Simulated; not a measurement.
## KMgH3 (Pm-3m): the gap up the ladder of methods

Wanted: a ladder of band gaps for KMgH3 (Pm-3m), from density functionals to G0W0.

Calculated with an electronic-structure code; density functionals, hybrids and G0W0, plane waves, PAW.

This is a report of a sequence of runs, with most program output left out.

In doubt: masses and optical values from hybrid runs of this build are listed as unsure (step 7), which bears on the screening that GW takes from such a start.

## Step 1: Set-up

It takes space group Pm-3m (No. 221, cubic). The conventional cell has a = 4.025 Å, b = 4.025 Å, c = 4.025 Å, α = 90.00°, β = 90.00°, γ = 90.00°. Nearest to K lie 12 H at 2.85 Å. Nearest to Mg lie 6 H at 2.01 Å. Nearest to H lie 2 Mg at 2.01 Å and 8 H at 2.85 Å and 4 K at 2.85 Å. Farther neighbours are not listed.

The cell and positions come from the Crystallography Open Database and are kept as given unless a step says otherwise. The default PAW set here is soft_2. Its files were made with PBE.

## Step 2: LDA on the 6×6×6 mesh

Levels along a band path and on the mesh show where this functional puts the band edges.

This step: DFT, LDA, plane waves, PAW.

Contents of input.yaml:

```yaml
crystal:
  lattice:
    - [4.025, 0.0, 0.0]
    - [0.0, 4.025, 0.0]
    - [0.0, 0.0, 4.025]
  atoms:
    - { symbol: K, position: [0.0, 0.0, 0.0] }
    - { symbol: Mg, position: [0.5, 0.5, 0.5] }
    - { symbol: H, position: [0.0, 0.5, 0.5] }
    - { symbol: H, position: [0.5, 0.0, 0.5] }
    - { symbol: H, position: [0.5, 0.5, 0.0] }
kpoints:
  mp_grid: { grid: [6, 6, 6] }
  band_path:
    path:
      - [[0.0, 0.0, 0.0], [0.0, 0.5, 0.0], [0.5, 0.5, 0.0], [0.0, 0.0, 0.0], [0.5, 0.5, 0.5], [0.0, 0.5, 0.0]]
      - [[0.5, 0.5, 0.5], [0.5, 0.5, 0.0]]
    npoints: 10
hamiltonian:
  xc: lda
scf:
  occupations: { method: fermi_dirac, width: 0.02 }
  n_extra_bands: 5
output:
  eigenvalues: true
  forces: true
  stress: true
  write_density: true
  write_potential: true
  elf: true
  volumetric_format: npy
```

Run with:

```console
$ dft run input.yaml --threads 3 --pin off --max-ram 92160MiB --backend cuda --events-out ev --progress --plain --runs-dir out --devices 1 --max-vram 13GiB
```

Run time: 7.5 s. Hardware: 1 × NVIDIA H100 80GB HBM3 (shared by 6 runs) with 3 threads of AMD EPYC 7R13 (Zen 3), shared host; peak memory 0.88 GiB.

This step gave:

```yaml
pressure: -2.945 GPa
filled_bands: 11
gap: 2.057 eV
valence_top_at: X
conduction_bottom_at: R
least_direct_gap: 4.217 eV
```

Over mesh and path the gap is 2.057 eV, from k = (0.000, 0.500, 0.000) to k = (0.500, 0.500, 0.500). The least direct gap found is 4.217 eV, at k = (0.500, 0.500, 0.500).

## Step 3: r2SCAN on the 6×6×6 mesh

r2SCAN is a meta-GGA: it depends on the kinetic-energy density as well as on the density and its gradient.

This step: DFT, r2SCAN, plane waves, PAW.

Contents of input.yaml:

```yaml
crystal:
  lattice:
    - [4.025, 0.0, 0.0]
    - [0.0, 4.025, 0.0]
    - [0.0, 0.0, 4.025]
  atoms:
    - { symbol: K, position: [0.0, 0.0, 0.0] }
    - { symbol: Mg, position: [0.5, 0.5, 0.5] }
    - { symbol: H, position: [0.0, 0.5, 0.5] }
    - { symbol: H, position: [0.5, 0.0, 0.5] }
    - { symbol: H, position: [0.5, 0.5, 0.0] }
kpoints:
  mp_grid: { grid: [6, 6, 6] }
  band_path:
    path: [[0.0, 0.0, 0.0], [0.0, 0.5, 0.0], [0.5, 0.5, 0.0], [0.5, 0.5, 0.5]]
    npoints: 1
hamiltonian:
  xc: r2scan
scf:
  occupations: { method: fixed }
  n_extra_bands: 5
output:
  eigenvalues: true
  forces: true
  stress: true
```

Run time: 6.5 s. Hardware: 1 × NVIDIA H100 80GB HBM3 (shared by 6 runs) with 3 threads; peak memory 0.94 GiB; 3.6 s of CPU time.

This step gave:

* pressure: -0.8905 GPa
* gap: 3.110 eV
* valence top at: X
* conduction bottom at: R
* least direct gap: 5.168 eV

Over mesh and listed points the gap is 3.110 eV, from k = (0.000, 0.500, 0.000) to k = (0.500, 0.500, 0.500). The least direct gap found is 5.168 eV, at k = (0.500, 0.500, 0.500). r2SCAN against LDA: 3.110 − 2.057 = +1.053 eV. The runs also differ in plane-wave cutoff (420 eV and 500 eV), so how much of this comes from the functional alone is not known.

## Step 4: HSE06 on the 4×4×4 mesh

HSE06 mixes in a quarter of exact exchange at short range.

This step: DFT, HSE06, plane waves, PAW.

Changes to input.yaml since step 3:

```diff
@@ -12,3 +12,3 @@
 kpoints:
-  mp_grid: { grid: [6, 6, 6] }
+  mp_grid: { grid: [4, 4, 4] }
   band_path:
@@ -17,3 +17,3 @@
 hamiltonian:
-  xc: r2scan
+  xc: hse06
 scf:
@@ -23,3 +23 @@
   eigenvalues: true
-  forces: true
-  stress: true
```

It took 12 s on 1 × NVIDIA H100 80GB HBM3 (shared by 6 runs) with 3 threads; peak memory 1 GiB; 8.7 s of CPU time.

This step gave:

- gap: 3.467 eV
- valence top at: X
- conduction bottom at: R
- least direct gap: 5.715 eV
- exact-exchange fraction: 0.25

Over mesh and listed points the gap is 3.467 eV, from k = (0.000, 0.500, 0.000) to k = (0.500, 0.500, 0.500). The least direct gap found is 5.715 eV, at k = (0.500, 0.500, 0.500). HSE06 against LDA: 3.467 − 2.057 = +1.410 eV. The runs also differ in mesh (6×6×6 and 4×4×4), so how much of this comes from the functional alone is not known.

## Step 5: PBE0 on the 4×4×4 mesh

PBE0 mixes in a quarter of exact exchange at all distances.

This step: DFT, PBE0, plane waves, PAW.

Changes to input.yaml since step 4:

```diff
@@ -17,3 +17,3 @@
 hamiltonian:
-  xc: hse06
+  xc: pbe0
 scf:
```

It took 19 s on 1 × NVIDIA H100 80GB HBM3 (shared by 6 runs) with 3 threads; peak memory 1 GiB.

Numbers from this step:

```
gap                     : 4.188 eV
valence top at          : X
conduction bottom at    : R
least direct gap        : 6.468 eV
exact-exchange fraction : 0.25
```

Over mesh and listed points the gap is 4.188 eV, from k = (0.000, 0.500, 0.000) to k = (0.500, 0.500, 0.500). The least direct gap found is 6.468 eV, at k = (0.500, 0.500, 0.500). PBE0 against HSE06: 4.188 − 3.467 = +0.721 eV, with the same mesh, files and cutoff, and both edges at the same k points.

## Step 6: G0W0@LDA, 4×4×4 mesh, 418 empty bands, screening to 200 eV

G0W0 replaces the xc potential by a self-energy built once from the orbitals of the start. Levels are corrected in the window of bands that the input names, at points of the mesh.

This step: G0W0 on LDA, plane waves, PAW.

Changes to input.yaml since step 5:

```diff
@@ -13,11 +13,11 @@
   mp_grid: { grid: [4, 4, 4] }
-  band_path:
-    path: [[0.0, 0.0, 0.0], [0.0, 0.5, 0.0], [0.5, 0.5, 0.0], [0.5, 0.5, 0.5]]
-    npoints: 1
 hamiltonian:
-  xc: pbe0
+  xc: lda
 scf:
   occupations: { method: fixed }
-  n_extra_bands: 5
-output:
-  eigenvalues: true
+gw:
+  n_empty_bands: 418
+  ecut_chi: 200.0
+  qp_bands: [v2, c2]
+  qp_kpoints: band_edges
+  screening: { model: contour_deformation }
```

It took 14 s on 1 × NVIDIA H100 80GB HBM3 (shared by 6 runs) with 3 threads; peak memory 1.4 GiB.

This step gave:

```yaml
bands_summed: 429
rpa_eps_infinity_on_this_mesh_eigenvalues: 3.566, 3.566, 3.566
plane_waves_in_the_screening_matrix: 437
g0w0_gap_over_the_corrected_points: 4.381 eV
k_of_the_valence_top: 0, 0, -0.5
k_of_the_conduction_bottom: -0.5, -0.5, -0.5
starting_gap_on_the_mesh: 2.057 eV
z_at_the_valence_top: 0.7653
z_at_the_conduction_bottom: 0.8070
least_direct_g0w0_gap_over_the_corrected_points: 6.471 eV
```

Over 7 of 10 irreducible mesh points the G0W0 gap is 4.381 eV, from k = (0.000, 0.000, -0.500) to k = (-0.500, -0.500, -0.500). The LDA gap of this run on the mesh is 2.057 eV. The two states that bound the G0W0 gap lie that far apart at the start, so the correction of the gap is 4.381 − 2.057 = +2.324 eV.

## Step 7: G0W0@HSE06, 4×4×4 mesh, 194 empty bands, screening to 120 eV

This step: G0W0 on HSE06, plane waves, PAW.

Changes to input.yaml since step 6:

```diff
@@ -14,3 +14,3 @@
 hamiltonian:
-  xc: lda
+  xc: hse06
 scf:
@@ -18,4 +18,4 @@
 gw:
-  n_empty_bands: 418
-  ecut_chi: 200.0
+  n_empty_bands: 194
+  ecut_chi: 120
   qp_bands: [v2, c2]
```

Wall time 13 s (1 × NVIDIA H100 80GB HBM3 (shared by 6 runs) with 3 threads); peak memory 1.2 GiB; 16 s of CPU time.

This step gave:

```
bands summed                                    : 205
RPA ε∞ on this mesh (eigenvalues)               : 2.824, 2.824, 2.824
plane waves in the screening matrix             : 179
G0W0 gap over the corrected points              : 5.113 eV
k of the valence top                            : 0, 0, -0.5
k of the conduction bottom                      : -0.5, -0.5, -0.5
starting gap on the mesh                        : 3.467 eV
Z at the valence top                            : 0.8031
Z at the conduction bottom                      : 0.8395
least direct G0W0 gap over the corrected points : 7.347 eV
```

Over 7 of 10 irreducible mesh points the G0W0 gap is 5.113 eV, from k = (0.000, 0.000, -0.500) to k = (-0.500, -0.500, -0.500). The HSE06 gap of this run on the mesh is 3.467 eV. The two states that bound the G0W0 gap lie that far apart at the start, so the correction of the gap is 5.113 − 3.467 = +1.646 eV. G0W0@HSE06 against G0W0@LDA with 205 bands (a further run, in the table below): 5.113 − 4.294 = +0.819 eV, with the same mesh, files and cutoffs, and both edges at the same k points.

## Step 8: G0W0@r2SCAN, 4×4×4 mesh, 194 empty bands, screening to 120 eV

This step: G0W0 on r2SCAN, plane waves, PAW.

Changes to input.yaml since step 7:

```diff
@@ -14,3 +14,3 @@
 hamiltonian:
-  xc: hse06
+  xc: r2scan
 scf:
```

It took 12 s on 1 × NVIDIA H100 80GB HBM3 (shared by 6 runs) with 3 threads; peak memory 1.2 GiB; 14 s of CPU time.

This step gave:

- bands summed: 205
- RPA ε∞ on this mesh (eigenvalues): 2.950, 2.950, 2.950
- plane waves in the screening matrix: 179
- G0W0 gap over the corrected points: 4.926 eV
- k of the valence top: 0, 0, -0.5
- k of the conduction bottom: -0.5, -0.5, -0.5
- starting gap on the mesh: 3.110 eV
- Z at the valence top: 0.7886
- Z at the conduction bottom: 0.8292
- least direct G0W0 gap over the corrected points: 7.101 eV

Over 7 of 10 irreducible mesh points the G0W0 gap is 4.926 eV, from k = (0.000, 0.000, -0.500) to k = (-0.500, -0.500, -0.500). The r2SCAN gap of this run on the mesh is 3.110 eV. The two states that bound the G0W0 gap lie that far apart at the start, so the correction of the gap is 4.926 − 3.110 = +1.816 eV. G0W0@r2SCAN against G0W0@HSE06 with 205 bands: 4.926 − 5.113 = −0.187 eV. The runs also differ in plane-wave cutoff (420 eV and 500 eV), so how much of this comes from the start alone is not known.

## Step 9: All levels together

Each gap is the least one over the points named; times are wall times on shared hosts, not benchmarks. A G0W0 time includes the run's own self-consistent start. Runs with listed points see these and the mesh alone, so an edge that moves elsewhere is missed. Rows marked * are further runs, not shown as steps, whose inputs differ from the G0W0 step on the same start in the columns given; solver thresholds can differ too. Symmetry makes (0.000, 0.500, 0.000) and (0.000, 0.000, -0.500) one point. Symmetry makes (0.500, 0.500, 0.500) and (-0.500, -0.500, -0.500) one point.

```
      level   mesh       files, cutoff  bands summed, screening                           points  gap (eV)             valence top         conduction bottom  least direct gap (eV)   time
        LDA  6×6×6  soft_2 PAW, 420 eV                        -                    mesh and path     2.057   (0.000, 0.500, 0.000)     (0.500, 0.500, 0.500)                  4.217  7.5 s
     r2SCAN  6×6×6  soft_2 PAW, 500 eV                        -           mesh and listed points     3.110   (0.000, 0.500, 0.000)     (0.500, 0.500, 0.500)                  5.168  6.5 s
      HSE06  4×4×4  soft_2 PAW, 420 eV                        -           mesh and listed points     3.467   (0.000, 0.500, 0.000)     (0.500, 0.500, 0.500)                  5.715   12 s
       PBE0  4×4×4  soft_2 PAW, 420 eV                        -           mesh and listed points     4.188   (0.000, 0.500, 0.000)     (0.500, 0.500, 0.500)                  6.468   19 s
  G0W0@LDA*  4×4×4  soft_2 PAW, 420 eV                79, 60 eV  7 of 10 irreducible mesh points     4.143  (0.000, 0.000, -0.500)  (-0.500, -0.500, -0.500)                  6.366  4.1 s
  G0W0@LDA*  4×4×4  soft_2 PAW, 420 eV              205, 120 eV  7 of 10 irreducible mesh points     4.294  (0.000, 0.000, -0.500)  (-0.500, -0.500, -0.500)                  6.423  6.9 s
   G0W0@LDA  4×4×4  soft_2 PAW, 420 eV              429, 200 eV  7 of 10 irreducible mesh points     4.381  (0.000, 0.000, -0.500)  (-0.500, -0.500, -0.500)                  6.471   14 s
 G0W0@HSE06  4×4×4  soft_2 PAW, 420 eV              205, 120 eV  7 of 10 irreducible mesh points     5.113  (0.000, 0.000, -0.500)  (-0.500, -0.500, -0.500)                  7.347   13 s
G0W0@r2SCAN  4×4×4  soft_2 PAW, 500 eV              205, 120 eV  7 of 10 irreducible mesh points     4.926  (0.000, 0.000, -0.500)  (-0.500, -0.500, -0.500)                  7.101   12 s
```

## Step 10: Summary of results

| Item | Value |
| --- | --- |
| LDA, over mesh and path | 2.057 eV |
| r2SCAN, over mesh and listed points | 3.110 eV |
| HSE06, over mesh and listed points | 3.467 eV |
| PBE0, over mesh and listed points | 4.188 eV |
| G0W0@LDA (429 bands, 4×4×4), over 7 of 10 irreducible mesh points | 4.381 eV |
| G0W0@HSE06, over 7 of 10 irreducible mesh points | 5.113 eV |
| G0W0@r2SCAN, over 7 of 10 irreducible mesh points | 4.926 eV |
| known limits | finite bands, screening cutoff and k mesh; no spin-orbit coupling in G0W0 |

The rows run from 2.057 eV (LDA) to 5.113 eV (G0W0@HSE06). They differ in mesh, plane-wave cutoff, bands and screening cutoff of G0W0 and the points over which the gap was sought as well as in level, so only pairs that share these are like for like. PBE0 against HSE06: 4.188 − 3.467 = +0.721 eV, with the same mesh, files and cutoff, and both edges at the same k points. G0W0@HSE06 against G0W0@LDA with 205 bands: 5.113 − 4.294 = +0.819 eV, with the same mesh, files and cutoffs, and both edges at the same k points. G0W0@LDA (429 bands, 4×4×4) moves the gap of its own start on the mesh by 4.381 − 2.057 = +2.324 eV, between the same two levels. Both edges that LDA shows over mesh and path lie at k points where levels were corrected. Levels at other points were not corrected, so a lower G0W0 gap elsewhere in the zone is not ruled out. G0W0@HSE06 moves the gap of its own start on the mesh by 5.113 − 3.467 = +1.646 eV, between the same two levels. Both edges that HSE06 shows over mesh and listed points lie at k points where levels were corrected. Levels at other points were not corrected, so a lower G0W0 gap elsewhere in the zone is not ruled out. G0W0@r2SCAN moves the gap of its own start on the mesh by 4.926 − 3.110 = +1.816 eV, between the same two levels. Both edges that r2SCAN shows over mesh and listed points lie at k points where levels were corrected. Levels at other points were not corrected, so a lower G0W0 gap elsewhere in the zone is not ruled out. For G0W0@LDA: from 79 bands and 60 eV to 429 bands and 200 eV the gap moves by 4.381 − 4.143 = +0.238 eV (rung by rung 4.143, 4.294, 4.381 eV); bands and screening cutoff rise together, so their parts are not told apart. A line in one over the bands through the two highest rungs gives 4.381 + (4.381 − 4.294) × 205 / (429 − 205) = 4.461 eV, and through the pair below 4.294 + (4.294 − 4.143) × 79 / (205 − 79) = 4.389 eV. The two differ by 0.072 eV, not under the 0.030 eV asked, so the law does not hold well over these rungs and the limit is not known. The other G0W0 rows are shown at one basis each (205 bands), so their distance from the limit is not known here. The G0W0 runs are scalar-relativistic. This is the ideal cubic cell; tilts or off-centring, which many perovskites show locally, are not in it. No pair of G0W0 runs that differ in the mesh alone is shown (4×4×4 is a supercell whose nearest images lie 16 Å apart), so the error from the mesh is not known here. G0W0@LDA runs of this series with other atomic data on the same mesh, not shown as steps, give 4.295 eV (hard PAW, 800 eV, 205 bands, screening to 120 eV; the table's row with the same empty bands and screening cutoff has 4.294 eV); where bands and cutoffs differ too, the part of the files is not isolated.

[Paths, hosts, dates, memory and timing lines, banners, echoed tables and standing remarks are left out of the program output.]

[Logs are printed without paths, hosts, clocks, repeated set-up lines and the standing remarks that a program may print on its own settings, such as how far it seeks lower states.]

[Runs of the session that timed out or met a known fault of the program may be left out.]

[Cells called generated may have been cut or substituted from an entry of the Crystallography Open Database or the Materials Project.]

[Hosts, paths, dates, database ids (printed as entryN), source tags and the programs' standing remarks are cut or masked in the printed files.]

[Where an RPA ε∞ is given, it is that of the G0W0 mesh and is not shown converged in it. Names of k-points follow the symmetry that the program found, which can be lower than the space group named. Band edges on a path are those of the sampled points; other points can move an edge, and change direct to indirect where valleys lie close.]

[Hybrid gaps are those of their k-mesh and are not shown converged in it.]
